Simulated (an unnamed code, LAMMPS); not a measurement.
# Molecular dynamics of glassy Ca3Al2Si3O12 (120 atoms)

Wanted: a short trajectory of glassy Ca3Al2Si3O12 (120 atoms) with its pair distributions.

Calculated with the unnamed code; Kohn-Sham DFT, PBE, PAW (set soft_2), plane waves.

This is a report of a sequence of runs, with most program output left out.

**1. Starting point**

The cell holds 120 atoms: 12 Al, 18 Ca, 72 O and 18 Si. Cell: a = 11.667 Å, b = 11.667 Å, c = 11.667 Å, α = 90.0°, β = 90.0°, γ = 90.0°. 120 atoms (12 Al, 18 Ca, 72 O, 18 Si) placed at random at 2.84 g/cm³, melted at 4500 K for 20 ps at fixed volume with the Morse and Coulomb pair potential with partial charges (Pedone, Malavasi, Menziani, Cormack and Segre, J. Phys. Chem. B 110, 11780 (2006)). Quenched from 4500 K to 300 K at 10 K/ps and fixed volume, held 20 ps at zero pressure.

Before any run, some limits are plain. The quench rate of 10 K/ps is orders of magnitude faster than experiment, which tends to freeze in extra defects. The network of bonds at the start is that of the classical potential that made the cell. Sampling is at Γ alone, for a cell whose shortest periodic width is 12 Å.

**2. Making the structure**

A classical potential supplies the starting structure, since it reaches far longer times than DFT.

This step: classical MD, Morse and Coulomb pair potential with partial charges (Pedone, Malavasi, Menziani, Cormack and Segre, J. Phys. Chem. B 110, 11780 (2006)) (LAMMPS 22 Jul 2025 - Update 4).

Contents of in.lmp:

```
# melt-quench of Al12Ca18O72Si18
units metal
atom_style charge
boundary p p p
region box block 0 11.6422 0 11.6422 0 11.6422
create_box 4 box
mass 1 26.9815   # Al
mass 2 40.0780   # Ca
mass 3 15.9990   # O
mass 4 28.0850   # Si
create_atoms 1 random 12 787998 NULL overlap 1.5 maxtry 2000
create_atoms 2 random 18 788005 NULL overlap 1.5 maxtry 2000
create_atoms 3 random 72 788012 NULL overlap 1.5 maxtry 2000
create_atoms 4 random 18 788019 NULL overlap 1.5 maxtry 2000
pair_style hybrid/overlay pedone 5.5 coul/long 8.0
pair_coeff * * coul/long
pair_coeff 1 3 pedone 0.361581 1.900442 2.164818 0.9   # Al-O
pair_coeff 2 3 pedone 0.030211 2.241334 2.923245 5   # Ca-O
pair_coeff 3 3 pedone 0.042395 1.379316 3.618701 22   # O-O
pair_coeff 3 4 pedone 0.340554 2.006700 2.100000 1   # Si-O
set type 1 charge 1.8
set type 2 charge 1.2
set type 3 charge -1.2
set type 4 charge 2.4
kspace_style pppm 1.0e-4
neigh_modify delay 0 every 1 check yes
thermo_style custom step time temp pe press density
thermo_modify norm yes
timestep 0.002
thermo 100
min_style cg
minimize 1e-4 1e-4 200 2000
reset_timestep 0
velocity all create 4500 787999 mom yes dist gaussian
# [... 11 lines left out ...]
fix md all nvt temp 4500 300 0.2
run 210000 post no
unfix md
thermo 3333
fix md all npt temp 300 300 0.2 iso 0 0 2
run 10000 post no
unfix md
write_dump all custom glass.dump id type xs ys zs modify sort id
```

Started as:

```bash
> lmp -in in.lmp -log none -nocite
```

**3. Single point at the start**

A single point comes first, to see the forces before anything moves.

Contents of input.yaml:

```yaml
crystal:
  lattice:
    - [11.66705, 0.0, 0.0]
    - [0.0, 11.66705, 0.0]
    - [0.0, 0.0, 11.66705]
  atoms:
    - { symbol: Al, position: [0.1587, 0.84499, 0.67821] }
    - { symbol: Al, position: [0.41317, 0.87024, 0.32129] }
    - { symbol: Al, position: [0.01768, 0.9463, 0.88815] }
    - { symbol: Al, position: [0.609, 0.30006, 0.50296] }
    - { symbol: Al, position: [0.78102, 0.18942, 0.91187] }
    - { symbol: Al, position: [0.17157, 0.37637, 0.09486] }
    - { symbol: Al, position: [0.81923, 0.55368, 0.71414] }
    - { symbol: Al, position: [0.25074, 0.65532, 0.22483] }
    - { symbol: Al, position: [0.64338, 0.39849, 0.03091] }
    - { symbol: Al, position: [0.51158, 0.48332, 0.41166] }
    - { symbol: Al, position: [0.61205, 0.68845, 0.72207] }
    - { symbol: Al, position: [0.9646, 0.29413, 0.25468] }
    - { symbol: Ca, position: [0.27867, 0.65801, 0.49569] }
    - { symbol: Ca, position: [0.57596, 0.9823, 0.92452] }
    - { symbol: Ca, position: [0.31394, 0.9894, 0.81873] }
    - { symbol: Ca, position: [0.46975, 0.71634, 0.0429] }
    - { symbol: Ca, position: [0.02796, 0.43064, 0.61342] }
    - { symbol: Ca, position: [0.80718, 0.98284, 0.69285] }
    - { symbol: Ca, position: [0.31927, 0.2985, 0.62489] }
    - { symbol: Ca, position: [0.32442, 0.22886, 0.90081] }
    - { symbol: Ca, position: [0.83859, 0.98461, 0.1228] }
    - { symbol: Ca, position: [0.93005, 0.91926, 0.38445] }
    - { symbol: Ca, position: [0.97024, 0.4247, 0.9035] }
    - { symbol: Ca, position: [0.07124, 0.68713, 0.9299] }
    - { symbol: Ca, position: [0.01244, 0.59813, 0.24273] }
    - { symbol: Ca, position: [0.68742, 0.00833, 0.4049] }
    - { symbol: Ca, position: [0.53703, 0.41519, 0.79045] }
    - { symbol: Ca, position: [0.15693, 0.1247, 0.31114] }
    - { symbol: Ca, position: [0.83092, 0.51562, 0.4051] }
    - { symbol: Ca, position: [0.39264, 0.23436, 0.33542] }
    - { symbol: O, position: [0.31882, 0.37286, 0.12152] }
    - { symbol: O, position: [0.66731, 0.76756, 0.83692] }
    - { symbol: O, position: [0.32606, 0.74285, 0.32136] }
    - { symbol: O, position: [0.47196, 0.64922, 0.75331] }
    - { symbol: O, position: [0.2856, 0.14578, 0.49286] }
    - { symbol: O, position: [0.45533, 0.3728, 0.49631] }
    - { symbol: O, position: [0.39761, 0.02459, 0.63867] }
    - { symbol: O, position: [0.86029, 0.65896, 0.8167] }
    - { symbol: O, position: [0.81539, 0.63093, 0.2121] }
    - { symbol: O, position: [0.60832, 0.03568, 0.73232] }
    - { symbol: O, position: [0.0756, 0.93498, 0.23731] }
    - { symbol: O, position: [0.19058, 0.95393, 0.58544] }
    - { symbol: O, position: [0.77833, 0.85327, 0.26246] }
    - { symbol: O, position: [0.41244, 0.81634, 0.87849] }
    - { symbol: O, position: [0.2747, 0.63481, 0.857] }
    - { symbol: O, position: [0.03734, 0.05664, 0.97685] }
    - { symbol: O, position: [0.19859, 0.327, 0.33389] }
    - { symbol: O, position: [0.23949, 0.92206, 0.09128] }
    - { symbol: O, position: [0.01901, 0.44792, 0.40267] }
    - { symbol: O, position: [0.74562, 0.50321, 0.04075] }
    - { symbol: O, position: [0.55769, 0.13905, 0.54141] }
    - { symbol: O, position: [0.97354, 0.70697, 0.4107] }
    - { symbol: O, position: [0.64138, 0.29848, 0.14128] }
    - { symbol: O, position: [0.67163, 0.31126, 0.90994] }
    - { symbol: O, position: [0.74314, 0.11704, 0.23786] }
    - { symbol: O, position: [0.84376, 0.41425, 0.73869] }
    - { symbol: O, position: [0.0475, 0.38633, 0.1701] }
    - { symbol: O, position: [0.95034, 0.57595, 0.03875] }
    - { symbol: O, position: [0.66093, 0.31848, 0.63845] }
    - { symbol: O, position: [0.1268, 0.87561, 0.82009] }
    - { symbol: O, position: [0.299, 0.78555, 0.69012] }
    - { symbol: O, position: [0.2048, 0.46308, 0.51507] }
    - { symbol: O, position: [0.02522, 0.8523, 0.0354] }
    - { symbol: O, position: [0.79622, 0.73429, 0.01235] }
    - { symbol: O, position: [0.14543, 0.72632, 0.15816] }
    - { symbol: O, position: [0.99982, 0.05752, 0.75899] }
    - { symbol: O, position: [0.1927, 0.5551, 0.31877] }
    - { symbol: O, position: [0.30116, 0.41422, 0.80807] }
    - { symbol: O, position: [0.4574, 0.46225, 0.26948] }
    - { symbol: O, position: [0.65352, 0.4559, 0.43671] }
    - { symbol: O, position: [0.90582, 0.23814, 0.98149] }
    - { symbol: O, position: [0.4618, 0.20905, 0.7439] }
    - { symbol: O, position: [0.73564, 0.06359, 0.96459] }
    - { symbol: O, position: [0.80722, 0.195, 0.75857] }
    - { symbol: O, position: [0.61622, 0.75842, 0.59662] }
    - { symbol: O, position: [0.88927, 0.83035, 0.57449] }
    - { symbol: O, position: [0.89517, 0.61099, 0.59706] }
    - { symbol: O, position: [0.20937, 0.14994, 0.76225] }
    [... 36 atom lines left out ...]
    - { symbol: Si, position: [0.95657, 0.72262, 0.5445] }
    - { symbol: Si, position: [0.07644, 0.16477, 0.72386] }
    - { symbol: Si, position: [0.35097, 0.01048, 0.11448] }
    - { symbol: Si, position: [0.5818, 0.72743, 0.46621] }
    - { symbol: Si, position: [0.41412, 0.46737, 0.13731] }
    - { symbol: Si, position: [0.71608, 0.73594, 0.25634] }
kpoints:
  mp_grid: { grid: [1, 1, 1] }
hamiltonian:
  xc: pbe
scf:
  occupations: { method: fermi_dirac, width: 0.078 }
output:
  forces: true
```

Started as:

```bash
> dft run input.yaml --threads 4 --pin off --max-ram 8192MiB --backend cpu --events-out ev --progress --plain --runs-dir out
```

Elapsed: 22 s, on 4 threads of Arm Neoverse V1, shared host; peak memory 2.3 GiB; 83 s of CPU time.

Read from the output:

```
free energy            : -91612.4676 eV
free energy per atom   : -763.4372 eV/atom
SCF cycles             : 9
r.m.s. force component : 1.515 eV/Å
longest force          : 8.457 eV/Å
Fermi energy           : 7.082 eV
```

The r.m.s. force component of 1.5 eV/Å sets the starting point.

Neighbours are counted within 3.08 Å (O-Ca), 2.12 Å (O-Si), 2.33 Å (O-Al).

Length of the force by element and coordination:

| element | coordination | atoms | mean length of the force (eV/Å) | spread | least | most |
| --- | --- | --- | --- | --- | --- | --- |
| Al | all | 12 | 2.16 | 0.959 | 0.678 | 3.66 |
| Al | 4 | 10 | 2.14 | 1.02 | 0.678 | 3.66 |
| Al | 5 | 2 | 2.24 | 0.562 | 1.68 | 2.80 |
| Ca | all | 18 | 1.09 | 0.481 | 0.301 | 1.99 |
| Ca | 5 | 3 | 1.20 | 0.570 | 0.705 | 1.99 |
| Ca | 6 | 10 | 1.19 | 0.423 | 0.576 | 1.93 |
| Ca | 7 | 3 | 0.953 | 0.485 | 0.301 | 1.46 |
| Ca | 8 | 2 | 0.598 | 0.0888 | 0.509 | 0.687 |
| O | all | 72 | 2.32 | 1.31 | 0.225 | 8.46 |
| O | 2 | 8 | 1.16 | 0.535 | 0.669 | 2.07 |
| O | 3 | 38 | 2.32 | 1.09 | 0.448 | 5.69 |
| O | 4 | 26 | 2.68 | 1.54 | 0.225 | 8.46 |
| Si | all | 18 | 3.12 | 1.61 | 0.592 | 8.28 |

**4. Dynamics at 900 K**

A Langevin thermostat couples each atom to a heat bath, at the price of damped dynamics. The time step is 1.0 fs.

input.yaml: that of step 3 with these lines changed.

```diff
@@ -15 +15,8 @@
   forces: true
+md:
+  timestep: 1.0
+  n_steps: 178
+  ensemble: nvt_langevin
+  temperature: 900
+  initial_velocities: maxwell_boltzmann
+  seed: 9158
```

It took 48 min on 4 threads; peak memory 2.5 GiB.

The program notes that it switched symmetry off.

The trajectory, sampled:

```csv
time (fs),T (K),potential (meV/atom)
0.0,892,0.0
12.0,921,-3.1
24.0,659,23.0
36.0,935,2.1
47.0,833,8.4
59.0,858,8.5
71.0,863,11.9
83.0,870,14.2
95.0,803,28.3
107.0,860,17.9
119.0,862,15.4
131.0,883,23.5
142.0,876,20.7
154.0,912,23.5
166.0,840,23.4
178.0,951,9.4
```

Mean square displacement from the first frame to the last: Al 0.093 Å², Ca 0.15 Å², O 0.13 Å², Si 0.060 Å².

Table of mean square displacement by time lag:

```
time lag (fs)  Al (Å²)  Ca (Å²)   O (Å²)  Si (Å²)
          1.0   8.6e-5   4.9e-5   1.3e-4   8.1e-5
          4.0  0.00135   7.8e-4  0.00203  0.00127
          8.0  0.00515  0.00302  0.00762  0.00473
         15.0   0.0156   0.0100   0.0226   0.0135
         19.0   0.0224   0.0156   0.0320   0.0184
         23.0   0.0289   0.0220   0.0410   0.0227
         26.0   0.0333   0.0273   0.0473   0.0254
         30.0   0.0384   0.0351   0.0551   0.0284
         37.0   0.0448   0.0499   0.0681   0.0335
         41.0   0.0472   0.0588   0.0752   0.0369
         45.0   0.0489   0.0679   0.0822   0.0408
         48.0   0.0500   0.0748   0.0872   0.0440
         52.0   0.0516   0.0839   0.0933   0.0482
         59.0   0.0550   0.0991    0.103   0.0548
         63.0   0.0574    0.107    0.107   0.0579
         67.0   0.0602    0.115    0.111   0.0605
         70.0   0.0624    0.120    0.114   0.0623
         74.0   0.0654    0.126    0.118   0.0644
         81.0   0.0700    0.135    0.125   0.0675
         85.0   0.0721    0.139    0.129   0.0688
         89.0   0.0738    0.142    0.132   0.0695
```

Over the second half of 178 fs the temperature averages 872 K with swings of 45 K r.m.s. From first frame to last Ca has the largest mean square displacement, 0.15 Å² at the end; the farthest move is 1.00 Å. The count of bonds goes from 236 in the first frame to 238 in the last, by one set of cutoffs: 6 pairs passed out of them and 8 came within. The run spans 0.18 ps, too short for its means to be equilibrium values.

**5. Distances and neighbours late in the run**

The g(r) is a mean over the second half; what follows it is taken at the last frame.

Bonds before and after, by the cutoffs listed below:

```
pair  bonds before  bonds after  mean before (Å)  mean after (Å)  spread before (Å)  spread after (Å)
O-Ca           114          114            2.554           2.508              0.212             0.250
O-Si            72           72            1.611           1.659              0.058             0.074
O-Al            50           52            1.776           1.818              0.097             0.110
```

Density 2.83 g/cm³, 13.23 Å³ an atom.

Mean of 14 frames. Pair distribution functions g(r), in bins of 0.2 Å:

```csv
r (Å),total,O-O,O-Ca,O-Si,O-Al,Ca-Ca,Ca-Si
1.50,0.50,0.00,0.00,2.79,0.02,0.00,0.00
1.70,2.46,0.00,0.00,9.64,6.03,0.00,0.00
1.90,0.65,0.00,0.00,0.38,4.84,0.00,0.00
2.10,0.23,0.00,0.93,0.02,0.53,0.00,0.00
2.30,0.59,0.07,3.09,0.03,0.05,0.00,0.00
2.50,0.99,1.40,2.58,0.03,0.08,0.00,0.00
2.70,1.35,2.90,1.46,0.04,0.08,0.00,0.09
2.90,1.06,1.98,0.77,0.16,0.14,0.00,0.98
3.10,0.99,1.19,0.48,0.37,0.49,0.31,2.25
3.30,0.91,0.79,0.49,0.61,0.68,1.41,2.22
3.50,0.96,0.75,0.71,1.06,0.89,1.50,3.20
3.70,1.08,0.80,1.04,1.21,1.21,1.39,2.99
3.90,0.95,0.66,0.81,1.29,1.44,1.56,1.42
4.10,1.10,0.65,1.16,1.63,1.77,1.11,1.13
4.30,1.11,0.80,1.17,1.68,1.49,1.34,0.45
4.50,1.01,0.95,1.15,1.20,1.13,0.56,0.70
4.70,0.91,1.03,1.12,0.75,0.75,0.67,0.54
4.90,1.07,1.21,1.49,0.77,0.76,0.38,0.64
5.10,1.02,1.23,1.17,0.75,0.67,1.04,0.68
5.30,1.02,1.32,0.92,0.77,0.78,0.71,0.65
5.50,0.99,1.16,0.83,0.85,0.89,0.85,0.85
5.70,0.94,0.94,0.81,0.97,1.02,0.96,0.71
```

Bonds by pair of elements; cutoffs follow the first minimum of g(r), held within bounds set by covalent radii, and pairs that aren't listed don't count as bonded:

```csv
pair A-B,cutoff (Å),bonds,mean length (Å),spread (Å),shortest (Å),B about A,A about B
O-Ca,3.12,114,2.51,0.25,2.06,1.58,6.33
O-Si,2.12,72,1.66,0.074,1.54,1,4
O-Al,2.38,52,1.82,0.11,1.59,0.722,4.33
```

How many atoms have how many bonded neighbours:

```csv
element,mean,2,3,4,5,6,7,8
Al,4.33,0,0,8,4,0,0,0
Ca,6.33,0,0,2,1,5,9,1
O,3.31,10,31,30,1,0,0,0
Si,4,0,0,18,0,0,0,0
```

Bond angles (no mean is given where the spread exceeds 20°):

```csv
angle,count,mean (°),spread (°)
O-Ca-O,314,-,-
Ca-O-Si,108,112,19.5
O-Si-O,108,109,7.9
O-Al-O,88,108,19.3
Al-O-Ca,67,109,18.8
```

Oxygen atoms by the number of network formers (Si, P, Ge, B, Al, As, Ga) bound to them:

| network formers bound to O | O atoms | per cent |
| --- | --- | --- |
| 0 | 0 | 0 |
| 1 | 20 | 27.8 |
| 2 | 52 | 72.2 |

Network units: each former by its oxygen neighbours and how many of them bridge to another former:

```csv
former,O neighbours,bridging O,atoms
Si,4,2,6
Si,4,3,7
Si,4,4,5
Al,4,3,1
Al,4,4,7
Al,5,5,4
```

Bond length by coordination (bonds to H left out):

```csv
element,coordination,atoms,mean bond length (Å)
Al,4,8,1.77
Al,5,4,1.89
Ca,4,2,2.40
Ca,5,1,2.30
Ca,6,5,2.51
Ca,7,9,2.54
Ca,8,1,2.50
O,2,10,1.68
O,3,31,2.01
O,4,30,2.23
O,5,1,2.40
```

Rings of the network by King's shortest-path rule, up to 12 atoms, one path for each pair of neighbours; H, halogens, alkali and alkaline-earth atoms are left out, and the last column divides by all other atoms, bonded or not:

| ring size (atoms) | rings | per network atom |
| --- | --- | --- |
| 4 | 2 | 0.02 |
| 6 | 2 | 0.02 |
| 8 | 1 | 0.01 |
| 10 | 8 | 0.078 |
| 12 | 9 | 0.088 |

For some of the pairs, g(r) has its first main peak near 2.7 Å (O-O), 2.3 Å (O-Ca), 1.6 Å (O-Si) and 1.8 Å (O-Al). With the cutoffs above, 67 % of Al atoms have 4, 50 % of Ca atoms have 7, 43 % of O atoms have 3 and all Si atoms have 4 bonded neighbours. 72 % of the oxygens bridge two formers (Si and Al) and 28 % are non-bridging. The commonest Si unit has 4 oxygens, 3 of them shared with other formers (7 of 18 atoms). Rings of 12 atoms are the most common (41 % of those counted); sizes run from 4 to 12, where the search stops.

[end of part 1 of 2]

[Logs are printed without paths, hosts, clocks, repeated set-up lines and the standing remarks that a program may print on its own settings, such as how far it seeks lower states.]

[Hosts, paths, dates, database ids (printed as entryN), source tags and the programs' standing remarks are cut or masked in the printed files.]
